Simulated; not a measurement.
## V_O (site 1) in K2MoO4 (C2/m), charge −1

One charge state (−1) of a vacancy in K2MoO4 (C2/m), run in a cell of 56 host atoms with 1 O taken out.

Calculated with an electronic-structure code; plane-wave PAW DFT, PBEsol and r2SCAN; relaxation and single points of a defect supercell at fixed charge in a uniform background.

This is a report of a sequence of runs, with most program output left out.

## (1) The starting structure

The cell holds 55 atoms: 16 K, 8 Mo and 31 O. Cell: a = 9.638 Å, b = 11.282 Å, c = 13.703 Å, α = 44.1°, β = 91.4°, γ = 81.4°. It derives from K2MoO4 (space group C2/m). Nearest the centre at fractional (0.347, 0.728, 0.414): Mo23 at 1.77 Å, K9 at 2.75 Å, K1 at 2.76 Å, O54 at 2.87 Å, K5 at 2.87 Å, O35 at 2.89 Å, O42 at 2.90 Å, K14 at 2.91 Å. The cell carries charge −1.

Screening for the image-charge correction: ε∞ = (2.71, 2.75, 2.72), ε0 = principal values (5.40, 6.49, 13.84), from a response run on this crystal (DFPT, PBEsol) at that run's own cell.

The cell's shortest repeat is 9.6 Å.

Spin is on, and the cell's moment is fixed at 1 μB.

## (2) Relaxation, PBEsol

Each atom starts 0.05 Å or so off its site in a random direction. Forces are taken at one point at (¼, ¼, ¼). The cell holds 1 electron more than the neutral one, with a uniform background that keeps it neutral on the whole. The electron count is odd, so at least one spin is unpaired; this run locks the moment at 1 μB.

The input, qm1_M1.relax/input.yaml:

```yaml
crystal:
  lattice:
    - [-3.24276049, 6.0559037, 6.76040207]
    - [9.04886798, 0.0, 6.73828767]
    - [12.29162847, 6.0559037, -0.0221144]
  atoms:
    - { symbol: K, position: [0.13761593, 0.62723073, 0.36238407] }
    - { symbol: K, position: [0.13761593, 0.62723073, 0.86238407] }
    - { symbol: K, position: [0.63761593, 0.12723073, 0.36238407] }
    - { symbol: K, position: [0.63761593, 0.12723073, 0.86238407] }
    - { symbol: K, position: [0.36238407, 0.87276927, 0.13761593] }
    - { symbol: K, position: [0.36238407, 0.87276927, 0.63761593] }
    - { symbol: K, position: [0.86238407, 0.37276927, 0.13761593] }
    - { symbol: K, position: [0.86238407, 0.37276927, 0.63761593] }
    - { symbol: K, position: [0.20372179, 0.04731594, 0.29627821] }
    - { symbol: K, position: [0.20372179, 0.04731594, 0.79627821] }
    - { symbol: K, position: [0.70372179, 0.54731594, 0.29627821] }
    - { symbol: K, position: [0.70372179, 0.54731594, 0.79627821] }
    - { symbol: K, position: [0.29627821, 0.45268406, 0.20372179] }
    - { symbol: K, position: [0.29627821, 0.45268406, 0.70372179] }
    - { symbol: K, position: [0.79627821, 0.95268406, 0.20372179] }
    - { symbol: K, position: [0.79627821, 0.95268406, 0.70372179] }
    - { symbol: Mo, position: [0.47504714, 0.29941831, 0.02495286] }
    - { symbol: Mo, position: [0.47504714, 0.29941831, 0.52495286] }
    - { symbol: Mo, position: [0.97504714, 0.79941831, 0.02495286] }
    - { symbol: Mo, position: [0.97504714, 0.79941831, 0.52495286] }
    - { symbol: Mo, position: [0.02495286, 0.20058169, 0.47504714] }
    - { symbol: Mo, position: [0.02495286, 0.20058169, 0.97504714] }
    - { symbol: Mo, position: [0.52495286, 0.70058169, 0.47504714] }
    - { symbol: Mo, position: [0.52495286, 0.70058169, 0.97504714] }
    - { symbol: O, position: [0.41436176, 0.51096924, 0.34694589] }
    - { symbol: O, position: [0.41436176, 0.51096924, 0.84694589] }
    - { symbol: O, position: [0.91436176, 0.01096924, 0.34694589] }
    - { symbol: O, position: [0.91436176, 0.01096924, 0.84694589] }
    - { symbol: O, position: [0.34694589, 0.72772311, 0.91436176] }
    - { symbol: O, position: [0.84694589, 0.22772311, 0.41436176] }
    - { symbol: O, position: [0.84694589, 0.22772311, 0.91436176] }
    - { symbol: O, position: [0.08563824, 0.98903076, 0.15305411] }
    - { symbol: O, position: [0.08563824, 0.98903076, 0.65305411] }
    - { symbol: O, position: [0.58563824, 0.48903076, 0.15305411] }
    - { symbol: O, position: [0.58563824, 0.48903076, 0.65305411] }
    - { symbol: O, position: [0.15305411, 0.77227689, 0.08563824] }
    - { symbol: O, position: [0.15305411, 0.77227689, 0.58563824] }
    - { symbol: O, position: [0.65305411, 0.27227689, 0.08563824] }
    - { symbol: O, position: [0.65305411, 0.27227689, 0.58563824] }
    - { symbol: O, position: [0.13656592, 0.22467252, 0.36343408] }
    - { symbol: O, position: [0.13656592, 0.22467252, 0.86343408] }
    - { symbol: O, position: [0.63656592, 0.72467252, 0.36343408] }
    - { symbol: O, position: [0.63656592, 0.72467252, 0.86343408] }
    - { symbol: O, position: [0.36343408, 0.27532748, 0.13656592] }
    - { symbol: O, position: [0.36343408, 0.27532748, 0.63656592] }
    - { symbol: O, position: [0.86343408, 0.77532748, 0.13656592] }
    - { symbol: O, position: [0.86343408, 0.77532748, 0.63656592] }
    - { symbol: O, position: [0.47534799, 0.14239928, 0.02465201] }
    - { symbol: O, position: [0.47534799, 0.14239928, 0.52465201] }
    - { symbol: O, position: [0.97534799, 0.64239928, 0.02465201] }
    - { symbol: O, position: [0.97534799, 0.64239928, 0.52465201] }
    - { symbol: O, position: [0.02465201, 0.35760072, 0.47534799] }
    - { symbol: O, position: [0.02465201, 0.35760072, 0.97534799] }
    - { symbol: O, position: [0.52465201, 0.85760072, 0.47534799] }
    - { symbol: O, position: [0.52465201, 0.85760072, 0.97534799] }
  host:
    repeats: [1, 1, 1]
    atoms:
      - { symbol: K, position: [0.13761593, 0.62723073, 0.36238407] }
      - { symbol: K, position: [0.13761593, 0.62723073, 0.86238407] }
      # ... 54 more atoms of the perfect host
total_charge: -1
basis:
  ecutwfc: 420
  xc_grid: 2
hamiltonian:
  xc: pbesol
kpoints:
  mp_grid: { grid: [1, 1, 1], shift: [0.25, 0.25, 0.25] }
magnetization:
  spin_polarized: true
  initial_magnetization: 1
  spin_locking: { lock_magnetization: hard }
scf:
  occupations: { method: fixed }
  max_iter: 60
output:
  forces: true
  charged_corrections:
    epsilon: [2.71, 2.75, 2.72]
    static_epsilon: [[6.43, 0.0, -0.24], [0.0, 13.84, 0.0], [-0.24, 0.0, 5.46]]
    defect_position: [0.346946, 0.727723, 0.414362]
relax:
  f_tol: 0.02
  max_steps: 80
  random_displacement: { amplitude: 0.05, seed: 5924 }
checkpoint:
  write: "../qm1_M1.relax.run"
  compress: false
  write_wavefunctions: true
  write_every: 100000
```

Run with:

```
$ dft run input.yaml --threads 4 --pin off --max-ram 7536MiB --backend cpu --events-out ev --progress --plain --runs-dir out
```

Run time: 6.2 min. Hardware: 4 threads of Arm Neoverse V2, shared host; peak memory 3.2 GiB.

Relaxation path:

| step | energy less that of the first step (eV) | largest force component (eV/Å) |
| --- | --- | --- |
| 1 | 0.0000 | 3.6296 |
| 2 | -1.3743 | 1.0262 |
| 3 | -1.5461 | 0.6247 |
| 4 | -1.6086 | 0.6179 |
| 5 | -1.3204 | 1.5054 |
| 6 | -1.6334 | 0.1498 |
| 7 | -1.6372 | 0.0782 |
| 8 | -1.6388 | 0.1007 |
| 9 | -1.6409 | 0.0525 |
| 10 | -1.6413 | 0.0101 |
| 11 | -1.6413 | 0.0100 |

Relaxation step 5 was tried and not accepted.

The atoms that moved most (Å, from the sites as typed, ahead of the random displacement, the mean shift of all atoms taken out):

| atom | dx | dy | dz | length |
| --- | --- | --- | --- | --- |
| O54 | 0.174 | -0.345 | -0.093 | 0.397 |
| O42 | -0.097 | -0.357 | -0.052 | 0.373 |
| Mo23 | 0.010 | 0.110 | 0.268 | 0.290 |
| O32 | -0.036 | 0.164 | 0.080 | 0.186 |
| O48 | -0.005 | -0.169 | 0.060 | 0.179 |
| O31 | -0.003 | 0.137 | -0.085 | 0.161 |
| K14 | -0.023 | 0.083 | 0.124 | 0.151 |
| O46 | -0.020 | 0.133 | -0.017 | 0.136 |

The largest force component ends at 0.0100 eV/Å, within the tolerance of 0.02 eV/Å. The energy fell by 1.64 eV, counted from the randomly displaced start.

The atoms nearest to the centre after the run:

| atom | distance (Å) |
| --- | --- |
| Mo23 | 2.019 |
| O54 | 2.732 |
| K9 | 2.748 |
| O42 | 2.753 |
| K14 | 2.854 |
| K1 | 2.863 |
| K5 | 2.882 |
| O35 | 2.902 |

## (3) Single point

The relaxed structure is kept and the sampling changed to a 2×2×2 shifted mesh. This run also reports how far each state near the gap is spread, and the spin density at the nuclei.

The sampling is now a 2×2×2 shifted mesh.

The input, qm1_M1.point/input.yaml:

```yaml
crystal:
  checkpoint: "../qm1_M1.relax.run"
  host: checkpoint
total_charge: -1
basis:
  ecutwfc: 420
  xc_grid: 2
hamiltonian:
  xc: pbesol
kpoints:
  mp_grid: { grid: [2, 2, 2], shift: [0.5, 0.5, 0.5] }
magnetization:
  spin_polarized: true
  initial_magnetization: 1
  spin_locking: { lock_magnetization: hard }
scf:
  occupations: { method: fermi_dirac, width: 0.01 }
  max_iter: 60
output:
  forces: true
  eigenvalues: true
  charged_corrections:
    epsilon: [2.71, 2.75, 2.72]
    static_epsilon: [[6.43, 0.0, -0.24], [0.0, 13.84, 0.0], [-0.24, 0.0, 5.46]]
    defect_position: [0.346946, 0.727723, 0.414362]
  eigenstates: { localisation: true }
  populations: true
  efg: {}
checkpoint:
  read: "../qm1_M1.relax.run"
  write: "../qm1_M1.point.run"
  compress: false
  write_wavefunctions: false
  write_every: 100000
```

Run time: 3 min. Hardware: 4 threads; peak memory 5.5 GiB.

Under PBEsol at a 2×2×2 shifted mesh the largest force component on this structure is 0.05 eV/Å.

States next to the filling edge at the first k-point, on the run's own zero (eigenstates.tsv). The participation number counts the atoms that a state is spread over, of 55; bands count from 0.

| spin | band | energy (eV) | occupation | participation | largest share on | share |
| --- | --- | --- | --- | --- | --- | --- |
| down | 215 | 3.284 | 1.00 | 18.4 | O31 | 0.12 |
| down | 216 | 3.307 | 1.00 | 11.5 | O35 | 0.20 |
| down | 217 | 3.496 | 1.00 | 4.3 | O54 | 0.28 |
| down | 218 | 3.615 | 1.00 | 3.2 | O42 | 0.43 |
| down | 219 | 3.803 | 1.00 | 2.4 | O35 | 0.62 |
| down | 220 | 6.477 | 1.00 | 2.4 | Mo23 | 0.64 |
| down | 221 | 7.848 | 0.00 | 19.6 | Mo19 | 0.10 |
| down | 222 | 7.961 | 0.00 | 13.4 | Mo21 | 0.16 |
| down | 223 | 7.975 | 0.00 | 15.1 | Mo21 | 0.15 |
| down | 224 | 8.000 | 0.00 | 15.1 | Mo19 | 0.16 |
| down | 225 | 8.020 | 0.00 | 19.7 | Mo19 | 0.10 |
| up | 216 | 3.288 | 1.00 | 14.5 | O31 | 0.14 |
| up | 217 | 3.464 | 1.00 | 4.4 | O54 | 0.28 |
| up | 218 | 3.609 | 1.00 | 3.3 | O42 | 0.42 |
| up | 219 | 3.768 | 1.00 | 2.4 | O35 | 0.61 |
| up | 220 | 6.315 | 1.00 | 2.3 | Mo23 | 0.65 |
| up | 221 | 7.772 | 0.90 | 6.9 | Mo23 | 0.35 |
| up | 222 | 7.804 | 0.29 | 13.7 | Mo23 | 0.21 |
| up | 223 | 7.918 | 0.00 | 12.2 | Mo21 | 0.20 |
| up | 224 | 7.950 | 0.00 | 15.2 | Mo21 | 0.15 |
| up | 225 | 7.958 | 0.00 | 18.3 | Mo20 | 0.13 |
| up | 226 | 7.979 | 0.00 | 14.9 | Mo17 | 0.18 |

Valence electrons by atom (Löwdin), nearest atoms first, with the excess over far atoms of the same element, which can also hold differences between inequivalent host sites (the log counts sites from 0):

| atom | distance from the centre (Å) | electrons | excess |
| --- | --- | --- | --- |
| Mo23 | 2.02 | 13.300 | 0.820 |
| O54 | 2.73 | 6.771 | 0.054 |
| K9 | 2.75 | 8.223 | 0.027 |
| O42 | 2.75 | 6.773 | 0.056 |
| K14 | 2.85 | 8.224 | 0.027 |
| K1 | 2.86 | 8.200 | 0.004 |
| K5 | 2.88 | 8.218 | 0.022 |
| O35 | 2.90 | 6.800 | 0.083 |

The largest moments in the atoms' spheres: Mo23 0.22, O35 0.06, Mo22 0.03, Mo19 0.02, Mo21 0.02, Mo20 0.02 μB.

Isotropic hyperfine couplings from the contact spin densities (Fermi contact term with core polarisation, no dipolar part), the largest:

| atom | isotope | distance from the centre (Å) | contact spin density (e/Å³) | A (MHz) |
| --- | --- | --- | --- | --- |
| Mo23 | 95Mo | 2.02 | -0.336 | 14.6 |
| Mo22 | 95Mo | 4.63 | -0.0942 | 4.1 |
| Mo19 | 95Mo | 5.83 | -0.0846 | 3.7 |
| Mo21 | 95Mo | 6.37 | -0.0846 | 3.7 |
| Mo24 | 95Mo | 6.50 | -0.0717 | 3.1 |
| Mo20 | 95Mo | 4.10 | -0.0681 | 3.0 |
| Mo18 | 95Mo | 3.83 | -0.0654 | 2.8 |
| Mo17 | 95Mo | 5.02 | -0.0620 | 2.7 |
| K4 | 39K | 4.92 | 0.0572 | 1.8 |
| K2 | 39K | 5.86 | 0.0452 | 1.4 |

## (4) Single point on the relaxed structure, r2SCAN

r2SCAN on the same structure is run to see how far the result rests on the functional, though not on the errors that semilocal functionals share; the sampling changes too, to one point at (¼, ¼, ¼), so differences hold both changes.

The sampling is now one point at (¼, ¼, ¼).

The input, qm1_M1.r2scan/input.yaml:

```yaml
crystal:
  checkpoint: "../qm1_M1.relax.run"
  host: checkpoint
total_charge: -1
basis:
  ecutwfc: 500
  xc_grid: 2
hamiltonian:
  xc: r2scan
kpoints:
  mp_grid: { grid: [1, 1, 1], shift: [0.25, 0.25, 0.25] }
magnetization:
  spin_polarized: true
  initial_magnetization: 1
  spin_locking: { lock_magnetization: hard }
scf:
  occupations: { method: fermi_dirac, width: 0.01 }
  max_iter: 60
output:
  forces: true
  eigenvalues: true
  charged_corrections:
    epsilon: [2.71, 2.75, 2.72]
    static_epsilon: [[6.43, 0.0, -0.24], [0.0, 13.84, 0.0], [-0.24, 0.0, 5.46]]
    defect_position: [0.346946, 0.727723, 0.414362]
checkpoint:
  write: "../qm1_M1.r2scan.run"
  compress: false
  write_wavefunctions: false
  write_every: 100000
```

Wall time 2.6 min (4 threads); peak memory 4.1 GiB; 9.9 min of CPU time.

Under r2SCAN at one point at (¼, ¼, ¼) the largest force component on this structure is 0.36 eV/Å, so it isn't at rest in these settings. Filled and empty levels lie 0.04 eV apart, against 0.03 eV under PBEsol at the same k-points.

The largest moments in the atoms' spheres: Mo23 0.26, O35 0.07, Mo22 0.03, Mo19 0.02, Mo21 0.02, Mo24 0.02 μB.

From the caveats of place-levels on the PBEsol run of this state at a 2×2×2 shifted mesh, each cut to its opening words:

- charge −1 (1 μB): it parts from the run at its places by a charge that spreads by about 1.7 Å along one vector (1.3 Å or more is wide), by its potential at epsilon [2.71, 2.75, [...]
- charge −1 (1 μB): a band-filling correction moves a carrier to the host's band edge, which changes its energy by -0.134 eV
- charge −1 (1 μB): its displacements don't fall off away from the defect: farther atoms stand 0.065 Å off the host's places

## (5) Results

| Item | Value |
| --- | --- |
| charge | −1 |
| total moment | 1.00 μB, locked in the input |
| energy gained in the first finished relaxation of this state as set up | 1.64 eV, from the randomly displaced start |
| largest displacement from the ideal sites (PBEsol) | 0.40 Å |
| atoms nearest to the centre (PBEsol) | Mo 2.02, O 2.73, K 2.75, O 2.75, K 2.85, K 2.86, K 2.88, O 2.90 Å |
| states at the filling edge | filled in part |

In words: At charge −1 the cell relaxes by 1.64 eV from its start (a figure that depends in part on that start) in its first finished relaxation; after the last one (PBEsol) atoms stand up to 0.40 Å from the ideal sites. place-levels (PBEsol) holds charge −1 at 1 μB, and puts (0/−1) at 4.33 eV (with band filling) above the valence top, with a gap of 4.33 eV. The energy fell by 1.641 eV from the randomly displaced start; against the sites as typed, O54 ends farthest off, by 0.40 Å, once the mean shift is taken out. Against a neutral run at the same places, place-levels reads the difference in charge as wide (1.72 Å where it is widest against the cell, wide from 1.32 Å); the carrier so read can be that of either run. Under PBEsol at a 2×2×2 shifted mesh, some levels at the filling edge are filled in part, under a smearing of 0.01 eV. Under PBEsol at a 2×2×2 shifted mesh, the place-levels run that reads this state adds a band-filling term of -0.13 eV, which it does where it finds carriers beyond a band edge of the host. Under r2SCAN at one point at (¼, ¼, ¼), the place-levels run that reads this state adds a band-filling term of -0.12 eV, which it does where it finds carriers beyond a band edge of the host. Limits: PBEsol makes the gap too small and tends to spread out bound carriers.

[Logs are printed without paths, hosts, clocks, repeated set-up lines and the standing remarks that a program may print on its own settings, such as how far it seeks lower states.]

[Hosts, paths, dates, database ids (printed as entryN), source tags and the programs' standing remarks are cut or masked in the printed files.]

[A defect's name tells the site on which it was built; relaxed atoms can leave that site.]

[For some hosts the program warned that the k-mesh of the response run may be too coarse for force constants and the static dielectric constant; such warnings are not shown here.]
